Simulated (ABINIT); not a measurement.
# BN (scaled on purpose to 0.96 of the tabulated volume): electron–phonon self-energy of the band edges in ABINIT

Aim: the zero-point and thermal shift of the gap of BN (scaled on purpose to 0.96 of the tabulated volume) in non-adiabatic Allen–Heine–Cardona theory.

Program: ABINIT 10.8.3. Level of theory: DFT LDA, scalar-relativistic, plane waves, PseudoDojo norm-conserving pseudopotentials. Results are calculated unless marked as measured.

This is a report of a sequence of runs, with most program output left out.

## (1) Set-up

Symmetry: F-43m, No. 216, cubic system. The conventional cell has a = 3.577 Å, b = 3.577 Å, c = 3.577 Å, α = 90.00°, β = 90.00°, γ = 90.00°. B has 4 N at 1.55 Å nearest. Nearest to N lie 4 B at 1.55 Å. Farther neighbours and most contacts between anions are not listed.

As a file:

```cif
data_structure
_symmetry_space_group_name_H-M 'P 1'
_symmetry_Int_Tables_number 1
_cell_length_a 2.5293
_cell_length_b 2.5293
_cell_length_c 2.5293
_cell_angle_alpha 60.000
_cell_angle_beta 60.000
_cell_angle_gamma 60.000
_cell_volume 11.44
loop_
_atom_site_label
_atom_site_type_symbol
_atom_site_fract_x
_atom_site_fract_y
_atom_site_fract_z
_atom_site_occupancy
B1 B 0.00000 0.00000 0.00000 1
N2 N 0.75000 0.75000 0.75000 1
```

## (2) Ground state

The ground state, with its potential written out for the Sternheimer part of the self-energy.

gs.abi

```
# ground state
tolvrs 1.0d-16
prtden 1
prtwf 1

# basis, mesh and filling
ecut 42.0
ngkpt 8 8 8
nshiftk 1
shiftk 0.0 0.0 0.0
istwfk *1
occopt 1
nband 4
nstep 100
diemac 9.0
prtebands 0
prtgsr 0

# cell and atoms
acell 3*1.0 Angstrom
rprim 
    -1.788497983 0.0 1.788497983
    0.0 1.788497983 1.788497983
    -1.788497983 1.788497983 0.0
ntypat 2
znucl 5 7
natom 2
typat 1 2
xred 
    0.0 0.0 0.0
    0.75 0.75 0.75
pp_dirpath "./pseudo"
pseudos "B.upf, N.upf"

prtpot 1
```

Command:

```
> OMP_NUM_THREADS=1 mpirun -n 5 abinit gs.abi > gs.log
```

Elapsed: 4.2 s, on 5 MPI ranks of Intel Xeon at 2.80GHz (Skylake/Cascade Lake), shared host; peak memory 0.07 GiB.

This step gave:

- free energy: -365.3361 eV
- volume per atom: 5.721 Å³
- pressure: 1.543 GPa

The run ends at a pressure of 1.54 GPa.

## (3) Phonons and first-order potentials

Phonons and first-order potentials on the 4×4×4 mesh, with the field response for the long-range dipole terms.

dfpt.abi

```
ndtset 9

# common to the responses
getwfk_filepath "gso_WFK"
nqpt 1
kptopt 3
rfphon 1
rfatpol 1 2
rfdir 1 1 1
tolvrs 1.0d-08
prtpot 1
prtwf 0
prepgkk 0

# d/dk
qpt1 0.0 0.0 0.0
kptopt1 2
rfphon1 0
rfelfd1 2
iscf1 -3
tolvrs1 0.0
tolwfr1 1.0d-18
prtwf1 1
prtpot1 0

# zone centre: displacements and field
qpt2 0.0 0.0 0.0
kptopt2 2
rfelfd2 3
getddk2 1

# the other wavevectors
qpt3 0.25 0.0 0.0
qpt4 0.5 0.0 0.0
qpt5 0.25 0.25 0.0
qpt6 0.5 0.25 0.0
qpt7 -0.25 0.25 0.0
qpt8 0.5 0.5 0.0
qpt9 -0.25 0.5 0.25
getwfq_filepath3 "gso_WFK"
getwfq_filepath4 "gso_WFK"
getwfq_filepath5 "gso_WFK"
getwfq_filepath6 "gso_WFK"
getwfq_filepath7 "gso_WFK"
getwfq_filepath8 "gso_WFK"
getwfq_filepath9 "gso_WFK"

# basis, mesh and filling
ecut 42.0
ngkpt 8 8 8
nshiftk 1
shiftk 0.0 0.0 0.0
istwfk *1
occopt 1
nband 4
nstep 100
diemac 9.0
prtebands 0
prtgsr 0

# cell and atoms
acell 3*1.0 Angstrom
rprim 
    -1.788497983 0.0 1.788497983
    0.0 1.788497983 1.788497983
    -1.788497983 1.788497983 0.0
ntypat 2
znucl 5 7
natom 2
typat 1 2
xred 
    0.0 0.0 0.0
    0.75 0.75 0.75
pp_dirpath "./pseudo"
pseudos "B.upf, N.upf"
```

Command:

```
> OMP_NUM_THREADS=1 mpirun -n 5 abinit dfpt.abi > dfpt.log
```

Run time: 7.8 min. Hardware: 5 MPI ranks; peak memory 0.11 GiB.

ε∞:

```
4.52 0.00 0.00
0.00 4.52 0.00
0.00 0.00 4.52
```

The ε∞ is isotropic, 4.52.

## (4) Bands for the sum, k-mesh 4×4×4

The sum over wavevectors needs wavefunctions at k + q, with a few empty bands.

nscf4_14.abi

```
# bands on the mesh of the sum
iscf -2
getden_filepath "gso_DEN"
tolwfr 1.0d-16
nbdbuf 4
prtwf 1

# basis, mesh and filling
ecut 42.0
ngkpt 4 4 4
nshiftk 1
shiftk 0.0 0.0 0.0
istwfk *1
occopt 1
nband 18
nstep 100
diemac 9.0
prtebands 0
prtgsr 0

# cell and atoms
acell 3*1.0 Angstrom
rprim 
    -1.788497983 0.0 1.788497983
    0.0 1.788497983 1.788497983
    -1.788497983 1.788497983 0.0
ntypat 2
znucl 5 7
natom 2
typat 1 2
xred 
    0.0 0.0 0.0
    0.75 0.75 0.75
pp_dirpath "./pseudo"
pseudos "B.upf, N.upf"
```

Command:

```
> OMP_NUM_THREADS=1 mpirun -n 5 abinit nscf4_14.abi > nscf4_14.log
```

It took 3.4 s on 5 MPI ranks; peak memory 0.07 GiB.

This step gave:

* gap on the mesh of this run: 4.462 eV

## (5) The electron–phonon self-energy, k-mesh 4×4×4, fine mesh 4×4×4

The Fan–Migdal and Debye–Waller terms at the band edges. High empty bands enter by the Sternheimer equation, and the divergence of polar coupling at the zone centre is integrated analytically.

eph_q4.abi

```
# electron-phonon self-energy
optdriver 7
eph_task 4
getddb_filepath "merged_DDB"
getdvdb_filepath "merged_DVDB"
getwfk_filepath "nscf4_14o_WFK"
getpot_filepath "gso_POT"
ddb_ngqpt 4 4 4
eph_ngqpt_fine 4 4 4
eph_stern 1
eph_intmeth 1
zcut 0.01 eV
tmesh 0.0 100.0 9
gw_qprange 0
symsigma 1
eph_frohl_ntheta 12
nfreqsp 241
freqspmax 2.4 eV
prtphdos 0
mixprec 1
boxcutmin 1.1
tolwfr 1.0d-14

# basis, mesh and filling
ecut 42.0
ngkpt 4 4 4
nshiftk 1
shiftk 0.0 0.0 0.0
istwfk *1
occopt 1
nband 14
nstep 100
diemac 9.0
prtebands 0
prtgsr 0

# cell and atoms
acell 3*1.0 Angstrom
rprim 
    -1.788497983 0.0 1.788497983
    0.0 1.788497983 1.788497983
    -1.788497983 1.788497983 0.0
ntypat 2
znucl 5 7
natom 2
typat 1 2
xred 
    0.0 0.0 0.0
    0.75 0.75 0.75
pp_dirpath "./pseudo"
pseudos "B.upf, N.upf"
```

mrgddb.in

```
merged_DDB
merged
8
dfpto_DS2_DDB
dfpto_DS3_DDB
dfpto_DS4_DDB
dfpto_DS5_DDB
dfpto_DS6_DDB
dfpto_DS7_DDB
dfpto_DS8_DDB
dfpto_DS9_DDB
```

mrgdv.in

```
merged_DVDB
merged
28
dfpto_DS2_POT1
dfpto_DS2_POT4
dfpto_DS3_POT1
dfpto_DS3_POT2
dfpto_DS3_POT4
dfpto_DS3_POT5
dfpto_DS4_POT1
dfpto_DS4_POT2
dfpto_DS4_POT4
dfpto_DS4_POT5
dfpto_DS5_POT1
dfpto_DS5_POT4
dfpto_DS6_POT1
dfpto_DS6_POT2
dfpto_DS6_POT3
dfpto_DS6_POT4
dfpto_DS6_POT5
dfpto_DS6_POT6
dfpto_DS7_POT1
dfpto_DS7_POT3
dfpto_DS7_POT4
dfpto_DS7_POT6
dfpto_DS8_POT1
dfpto_DS8_POT4
dfpto_DS9_POT1
dfpto_DS9_POT2
dfpto_DS9_POT4
dfpto_DS9_POT5
```

Command:

```
> OMP_NUM_THREADS=1 mpirun -n 5 abinit eph_q4.abi > eph_q4.log
```

It took 4.3 s on 5 MPI ranks; peak memory 0.08 GiB; 20 s of CPU time.

Bands 1 to 4 are filled; E_QP and Z are left blank where the level sits near a pole and the linearised equation fails. Self energy, by row:

```csv
T (K),k1,k2,k3,band,E_KS (eV),E_QP (eV),E_QP - E_KS (eV),Re Sigma(E_KS) (eV),Im Sigma(E_KS) (eV),Z,Fan-Migdal (eV),Debye-Waller (eV)
0,0,0,0,2,8.426,8.6,0.174,0.254,-0.001,0.685,-2.03,2.284
0,0,0,0,3,8.426,8.6,0.174,0.254,-0.001,0.685,-2.03,2.284
0,0,0,0,4,8.426,8.6,0.174,0.254,-0.001,0.685,-2.03,2.284
0,0,0,0,5,17.32,17.13,-0.194,-0.299,-0.003,0.65,-1.757,1.458
0,0,0,0,6,17.32,17.13,-0.194,-0.299,-0.003,0.65,-1.757,1.458
0,0,0,0,7,17.32,17.13,-0.194,-0.299,-0.003,0.65,-1.757,1.458
300,0,0,0,2,8.426,8.601,0.175,0.256,-0.001,0.682,-2.27,2.526
300,0,0,0,3,8.426,8.601,0.175,0.256,-0.001,0.682,-2.27,2.526
300,0,0,0,4,8.426,8.601,0.175,0.256,-0.001,0.682,-2.27,2.526
300,0,0,0,5,17.32,17.13,-0.197,-0.305,-0.003,0.643,-1.899,1.594
300,0,0,0,6,17.32,17.13,-0.197,-0.305,-0.003,0.643,-1.899,1.594
300,0,0,0,7,17.32,17.13,-0.197,-0.305,-0.003,0.643,-1.899,1.594
600,0,0,0,2,8.426,8.606,0.179,0.277,-0.001,0.648,-3.18,3.457
600,0,0,0,3,8.426,8.606,0.179,0.277,-0.001,0.648,-3.18,3.457
600,0,0,0,4,8.426,8.606,0.179,0.277,-0.001,0.648,-3.18,3.457
600,0,0,0,5,17.32,17.12,-0.207,-0.346,-0.004,0.597,-2.482,2.135
600,0,0,0,6,17.32,17.12,-0.207,-0.346,-0.004,0.597,-2.482,2.135
600,0,0,0,7,17.32,17.12,-0.207,-0.346,-0.004,0.597,-2.482,2.135
0,0.5,0.5,0,3,3.336,3.498,0.162,0.28,-0.007,0.58,-1.279,1.559
0,0.5,0.5,0,4,3.336,3.498,0.162,0.28,-0.007,0.58,-1.279,1.559
0,0.5,0.5,0,5,12.89,12.67,-0.221,-0.35,-0.006,0.631,-0.663,0.313
300,0.5,0.5,0,3,3.336,3.496,0.16,0.296,-0.008,0.54,-1.425,1.721
300,0.5,0.5,0,4,3.336,3.496,0.16,0.296,-0.008,0.54,-1.425,1.721
300,0.5,0.5,0,5,12.89,12.67,-0.223,-0.354,-0.006,0.629,-0.696,0.342
600,0.5,0.5,0,3,3.336,-,-,0.387,-0.02,-,-1.959,2.346
600,0.5,0.5,0,4,3.336,-,-,0.387,-0.02,-,-1.959,2.346
600,0.5,0.5,0,5,12.89,12.66,-0.228,-0.381,-0.007,0.6,-0.839,0.458
```

Non-adiabatic Allen-Heine-Cardona theory, fixed cell. Table of shift of the fundamental gap, on the mass shell by temperature:

```csv
temperature (K),"shift of the fundamental gap, on the mass shell (meV)"
0,-604
100,-604
200,-605
300,-610
400,-621
500,-637
600,-658
700,-681
800,-707
```

## (6) The electron–phonon self-energy, k-mesh 8×8×8, fine mesh 8×8×8

A denser mesh for the sum, with the potentials interpolated from the coarse one.

eph_q8.abi, as its differences from eph_q4.abi of step 5:

```diff
@@ -5,6 +5,6 @@
 getdvdb_filepath "merged_DVDB"
-getwfk_filepath "nscf4_14o_WFK"
+getwfk_filepath "nscf8_14o_WFK"
 getpot_filepath "gso_POT"
 ddb_ngqpt 4 4 4
-eph_ngqpt_fine 4 4 4
+eph_ngqpt_fine 8 8 8
 eph_stern 1
@@ -25,3 +25,3 @@
 ecut 42.0
-ngkpt 4 4 4
+ngkpt 8 8 8
 nshiftk 1
```

Command:

```
> OMP_NUM_THREADS=1 mpirun -n 5 abinit eph_q8.abi > eph_q8.log
```

The job ended after 5.7 s (5 MPI ranks; peak memory 0.09 GiB; 27 s of CPU time).

Bands 1 to 4 are filled; E_QP and Z are left blank where the level sits near a pole and the linearised equation fails. Self energy, by row:

```csv
T (K),k1,k2,k3,band,E_KS (eV),E_QP (eV),E_QP - E_KS (eV),Re Sigma(E_KS) (eV),Im Sigma(E_KS) (eV),Z,Fan-Migdal (eV),Debye-Waller (eV)
0,0,0,0,2,8.426,8.604,0.178,0.208,-0.001,0.855,-2.142,2.35
0,0,0,0,3,8.426,8.604,0.178,0.208,-0.001,0.855,-2.142,2.35
0,0,0,0,4,8.426,8.604,0.178,0.208,-0.001,0.855,-2.142,2.35
0,0,0,0,5,17.32,-,-,-0.106,-0.018,-,-1.6,1.494
0,0,0,0,6,17.32,-,-,-0.106,-0.018,-,-1.6,1.494
0,0,0,0,7,17.32,-,-,-0.106,-0.018,-,-1.6,1.494
300,0,0,0,2,8.426,8.606,0.18,0.212,-0.001,0.85,-2.463,2.674
300,0,0,0,3,8.426,8.606,0.18,0.212,-0.001,0.85,-2.463,2.674
300,0,0,0,4,8.426,8.606,0.18,0.212,-0.001,0.85,-2.463,2.674
300,0,0,0,5,17.32,-,-,-0.112,-0.019,-,-1.788,1.675
300,0,0,0,6,17.32,-,-,-0.112,-0.019,-,-1.788,1.675
300,0,0,0,7,17.32,-,-,-0.112,-0.019,-,-1.788,1.675
600,0,0,0,2,8.426,8.621,0.195,0.238,-0.002,0.819,-3.5,3.738
600,0,0,0,3,8.426,8.621,0.195,0.238,-0.002,0.819,-3.5,3.738
600,0,0,0,4,8.426,8.621,0.195,0.238,-0.002,0.819,-3.5,3.738
600,0,0,0,5,17.32,-,-,-0.146,-0.022,-,-2.436,2.29
600,0,0,0,6,17.32,-,-,-0.146,-0.022,-,-2.436,2.29
600,0,0,0,7,17.32,-,-,-0.146,-0.022,-,-2.436,2.29
0,0.5,0.5,0,3,3.336,-,-,-0.124,-0.094,-,-1.727,1.603
0,0.5,0.5,0,4,3.336,-,-,-0.124,-0.094,-,-1.727,1.603
0,0.5,0.5,0,5,12.89,12.68,-0.206,-0.231,-0.001,0.891,-0.552,0.321
300,0.5,0.5,0,3,3.336,-,-,-0.122,-0.097,-,-1.942,1.82
300,0.5,0.5,0,4,3.336,-,-,-0.122,-0.097,-,-1.942,1.82
300,0.5,0.5,0,5,12.89,12.68,-0.21,-0.236,-0.001,0.888,-0.596,0.36
600,0.5,0.5,0,3,3.336,-,-,-0.131,-0.109,-,-2.664,2.533
600,0.5,0.5,0,4,3.336,-,-,-0.131,-0.109,-,-2.664,2.533
600,0.5,0.5,0,5,12.89,12.65,-0.233,-0.268,-0.001,0.871,-0.76,0.492
```

Non-adiabatic Allen-Heine-Cardona theory, fixed cell. The shift of the fundamental gap, on the mass shell by temperature:

```csv
temperature (K),"shift of the fundamental gap, on the mass shell (meV)"
0,-439
100,-439
200,-441
300,-448
400,-462
500,-481
600,-506
700,-535
800,-567
```

On the mass shell the zero-point shift moves by +165 meV from the mesh before.

## (7) Self-energy, k-mesh 16×16×16, fine mesh 16×16×16

eph_q16.abi, as its differences from eph_q8.abi of step 6:

```diff
@@ -5,6 +5,6 @@
 getdvdb_filepath "merged_DVDB"
-getwfk_filepath "nscf8_14o_WFK"
+getwfk_filepath "nscf16_14o_WFK"
 getpot_filepath "gso_POT"
 ddb_ngqpt 4 4 4
-eph_ngqpt_fine 8 8 8
+eph_ngqpt_fine 16 16 16
 eph_stern 1
@@ -25,3 +25,3 @@
 ecut 42.0
-ngkpt 8 8 8
+ngkpt 16 16 16
 nshiftk 1
```

Command:

```
> OMP_NUM_THREADS=1 mpirun -n 5 abinit eph_q16.abi > eph_q16.log
```

Elapsed: 15 s, on 5 MPI ranks; peak memory 0.12 GiB; 74 s of CPU time.

Bands 1 to 4 are filled; E_QP and Z are left blank where the level sits near a pole and the linearised equation fails. Self energy, by row:

```csv
T (K),k1,k2,k3,band,E_KS (eV),E_QP (eV),E_QP - E_KS (eV),Re Sigma(E_KS) (eV),Im Sigma(E_KS) (eV),Z,Fan-Migdal (eV),Debye-Waller (eV)
0,0,0,0,2,8.426,8.588,0.162,0.196,-0.002,0.826,-2.172,2.368
0,0,0,0,3,8.426,8.588,0.162,0.196,-0.002,0.826,-2.172,2.368
0,0,0,0,4,8.426,8.588,0.162,0.196,-0.002,0.826,-2.172,2.368
0,0,0,0,5,17.32,-,-,-0.047,-0.244,-,-1.551,1.504
0,0,0,0,6,17.32,-,-,-0.047,-0.244,-,-1.551,1.504
0,0,0,0,7,17.32,-,-,-0.047,-0.244,-,-1.551,1.504
300,0,0,0,2,8.426,8.588,0.162,0.2,-0.002,0.812,-2.554,2.753
300,0,0,0,3,8.426,8.588,0.162,0.2,-0.002,0.812,-2.554,2.753
300,0,0,0,4,8.426,8.588,0.162,0.2,-0.002,0.812,-2.554,2.753
300,0,0,0,5,17.32,-,-,-0.056,-0.256,-,-1.774,1.718
300,0,0,0,6,17.32,-,-,-0.056,-0.256,-,-1.774,1.718
300,0,0,0,7,17.32,-,-,-0.056,-0.256,-,-1.774,1.718
600,0,0,0,2,8.426,8.584,0.158,0.223,-0.004,0.711,-3.671,3.894
600,0,0,0,3,8.426,8.584,0.158,0.223,-0.004,0.711,-3.671,3.894
600,0,0,0,4,8.426,8.584,0.158,0.223,-0.004,0.711,-3.671,3.894
600,0,0,0,5,17.32,-,-,-0.107,-0.346,-,-2.482,2.375
600,0,0,0,6,17.32,-,-,-0.107,-0.346,-,-2.482,2.375
600,0,0,0,7,17.32,-,-,-0.107,-0.346,-,-2.482,2.375
0,0.5,0.5,0,3,3.336,-,-,-0.036,-0.105,-,-1.651,1.615
0,0.5,0.5,0,4,3.336,-,-,-0.036,-0.105,-,-1.651,1.615
0,0.5,0.5,0,5,12.89,12.7,-0.186,-0.205,-0.001,0.907,-0.528,0.323
300,0.5,0.5,0,3,3.336,-,-,-0.032,-0.112,-,-1.904,1.872
300,0.5,0.5,0,4,3.336,-,-,-0.032,-0.112,-,-1.904,1.872
300,0.5,0.5,0,5,12.89,12.7,-0.19,-0.211,-0.001,0.901,-0.58,0.369
600,0.5,0.5,0,3,3.336,-,-,-0.035,-0.134,-,-2.672,2.636
600,0.5,0.5,0,4,3.336,-,-,-0.035,-0.134,-,-2.672,2.636
600,0.5,0.5,0,5,12.89,12.68,-0.212,-0.247,-0.002,0.858,-0.758,0.51
```

Non-adiabatic Allen-Heine-Cardona theory, fixed cell. The shift of the fundamental gap, on the mass shell by temperature:

```csv
temperature (K),"shift of the fundamental gap, on the mass shell (meV)"
0,-401
100,-402
200,-404
300,-411
400,-424
500,-445
600,-470
700,-500
800,-532
```

On the mass shell the zero-point shift moves by +38 meV from the mesh before.

## (8) Bands for the sum, k-mesh 24×24×24

Against step 4, at the same geometry, the k-mesh changes.

nscf24_14.abi, as its differences from nscf4_14.abi of step 4:

```diff
@@ -9,3 +9,3 @@
 ecut 42.0
-ngkpt 4 4 4
+ngkpt 24 24 24
 nshiftk 1
```

The mesh is denser.

Command:

```
> OMP_NUM_THREADS=1 mpirun -n 5 abinit nscf24_14.abi > nscf24_14.log
```

Wall time 41 s (5 MPI ranks); peak memory 0.09 GiB.

## (9) The electron–phonon self-energy, k-mesh 24×24×24, fine mesh 24×24×24

eph_q24.abi, as its differences from eph_q16.abi of step 7:

```diff
@@ -5,6 +5,6 @@
 getdvdb_filepath "merged_DVDB"
-getwfk_filepath "nscf16_14o_WFK"
+getwfk_filepath "nscf24_14o_WFK"
 getpot_filepath "gso_POT"
 ddb_ngqpt 4 4 4
-eph_ngqpt_fine 16 16 16
+eph_ngqpt_fine 24 24 24
 eph_stern 1
@@ -25,3 +25,3 @@
 ecut 42.0
-ngkpt 16 16 16
+ngkpt 24 24 24
 nshiftk 1
```

Command:

```
> OMP_NUM_THREADS=1 mpirun -n 5 abinit eph_q24.abi > eph_q24.log
```

Wall time 45 s (5 MPI ranks); peak memory 0.18 GiB; 3.7 min of CPU time.

Bands 1 to 4 are filled; E_QP and Z are left blank where the level sits near a pole and the linearised equation fails. Self energy, by row:

```csv
T (K),k1,k2,k3,band,E_KS (eV),E_QP (eV),E_QP - E_KS (eV),Re Sigma(E_KS) (eV),Im Sigma(E_KS) (eV),Z,Fan-Migdal (eV),Debye-Waller (eV)
0,0,0,0,2,8.426,8.581,0.155,0.194,-0.003,0.796,-2.177,2.372
0,0,0,0,3,8.426,8.581,0.155,0.194,-0.003,0.796,-2.177,2.372
0,0,0,0,4,8.426,8.581,0.155,0.194,-0.003,0.796,-2.177,2.372
0,0,0,0,5,17.32,-,-,-0.361,-0.197,-,-1.867,1.506
0,0,0,0,6,17.32,-,-,-0.361,-0.197,-,-1.867,1.506
0,0,0,0,7,17.32,-,-,-0.361,-0.197,-,-1.867,1.506
300,0,0,0,2,8.426,8.583,0.157,0.199,-0.003,0.79,-2.58,2.78
300,0,0,0,3,8.426,8.583,0.157,0.199,-0.003,0.79,-2.58,2.78
300,0,0,0,4,8.426,8.583,0.157,0.199,-0.003,0.79,-2.58,2.78
300,0,0,0,5,17.32,-,-,-0.371,-0.21,-,-2.104,1.733
300,0,0,0,6,17.32,-,-,-0.371,-0.21,-,-2.104,1.733
300,0,0,0,7,17.32,-,-,-0.371,-0.21,-,-2.104,1.733
600,0,0,0,2,8.426,8.623,0.197,0.228,-0.014,0.866,-3.719,3.946
600,0,0,0,3,8.426,8.623,0.197,0.228,-0.014,0.866,-3.719,3.946
600,0,0,0,4,8.426,8.623,0.197,0.228,-0.014,0.866,-3.719,3.946
600,0,0,0,5,17.32,17.04,-0.289,-0.432,-0.273,0.669,-2.836,2.404
600,0,0,0,6,17.32,17.04,-0.289,-0.432,-0.273,0.669,-2.836,2.404
600,0,0,0,7,17.32,17.04,-0.289,-0.432,-0.273,0.669,-2.836,2.404
0,0.5,0.5,0,3,3.336,-,-,0.109,-0.2,-,-1.509,1.618
0,0.5,0.5,0,4,3.336,-,-,0.109,-0.2,-,-1.509,1.618
0,0.5,0.5,0,5,12.89,12.71,-0.178,-0.202,-0.001,0.882,-0.525,0.323
300,0.5,0.5,0,3,3.336,-,-,0.112,-0.209,-,-1.778,1.89
300,0.5,0.5,0,4,3.336,-,-,0.112,-0.209,-,-1.778,1.89
300,0.5,0.5,0,5,12.89,12.7,-0.185,-0.208,-0.002,0.892,-0.58,0.372
600,0.5,0.5,0,3,3.336,-,-,0.111,-0.248,-,-2.561,2.671
600,0.5,0.5,0,4,3.336,-,-,0.111,-0.248,-,-2.561,2.671
600,0.5,0.5,0,5,12.89,-,-,-0.238,-0.014,-,-0.754,0.516
```

Non-adiabatic Allen-Heine-Cardona theory, fixed cell. Shift of the fundamental gap, on the mass shell against temperature:

```csv
temperature (K),"shift of the fundamental gap, on the mass shell (meV)"
0,-396
100,-397
200,-400
300,-407
400,-421
500,-440
600,-466
700,-494
800,-525
```

On the mass shell the zero-point shift moves by +5 meV from the mesh before.

(Part 1 of 2 ends here.)

[Launcher and loader lines and one remark on files are left out of these logs.]

[Logs are printed without paths, hosts, clocks, repeated set-up lines and the standing remarks that a program may print on its own settings, such as how far it seeks lower states.]

[Hosts, paths, dates, database ids (printed as entryN), source tags and the programs' standing remarks are cut or masked in the printed files.]
